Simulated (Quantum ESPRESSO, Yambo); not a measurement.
Two runs on BeTe (F-43m).

The database entry behind the starting cell differs from later determinations by our own check (an axis about 1.5 % short against later determinations), so it need not match the best structure at ambient conditions.

```xyz
2
Lattice="0.0000 2.7700 2.7700 2.7700 0.0000 2.7700 2.7700 2.7700 0.0000" Properties=species:S:1:pos:R:3 pbc="T T T"
Be    0.0000    0.0000    0.0000
Te    1.3850    1.3850    1.3850
```

The cell and positions come from the Crystallography Open Database and are kept as given unless a step says otherwise. Spin-orbit coupling is left out unless a run names it.

The first (Yambo, G0W0 on PBE, norm-conserving files, 4×4×4 mesh, 121 bands, screening to 142.9 eV, Godby-Needs plasmon pole) moved the gap on the mesh from 1.86 eV to 3.23 eV.

**Question.** What gap does the second give (Yambo, one-shot Hartree-Fock on PBE, norm-conserving files, 4×4×4 mesh, 121 bands, static)?

8.46 eV, that is +5.22 eV from the first. Without screening, exchange opens the gap far too much.

The 4×4×4 mesh is coarse for this cell, which bears on the long-range parts of exchange and screening.

The norm-conserving file of at least one element keeps a d shell over frozen s and p shells of the same row. Exchange with those shells is missing from the self-energy, an error of 0.3 to 0.9 eV in cases checked, whose sign depends on which edge lies on those atoms.

Wall times in the study that this comes from, which may hold more runs than are used here (BeTe, 2 atoms, cutoff 76 Ry), all on 4 MPI ranks of Arm Neoverse V2, shared host:

| program | run | level | k-mesh | bands | wall time |
| --- | --- | --- | --- | --- | --- |
| Quantum ESPRESSO's pw.x | SCF | PBE | 6×6×6 | – | 4 s |
| Quantum ESPRESSO's pw.x | states at fixed density | PBE | 4×4×4 | 283 | 19 s |

Each time is that of one step. Some steps read the files of earlier runs, which need not all be listed here.

[Paths, hosts, dates, memory and timing lines, banners, echoed tables and standing remarks are left out of the program output.]

[Logs are printed without paths, hosts, clocks, repeated set-up lines and the standing remarks that a program may print on its own settings, such as how far it seeks lower states.]

[Runs of the session that timed out or met a known fault of the program may be left out.]

[Hosts, paths, dates, database ids (printed as entryN), source tags and the programs' standing remarks are cut or masked in the printed files.]

[This study's Quantum ESPRESSO runs used version 7.5.]
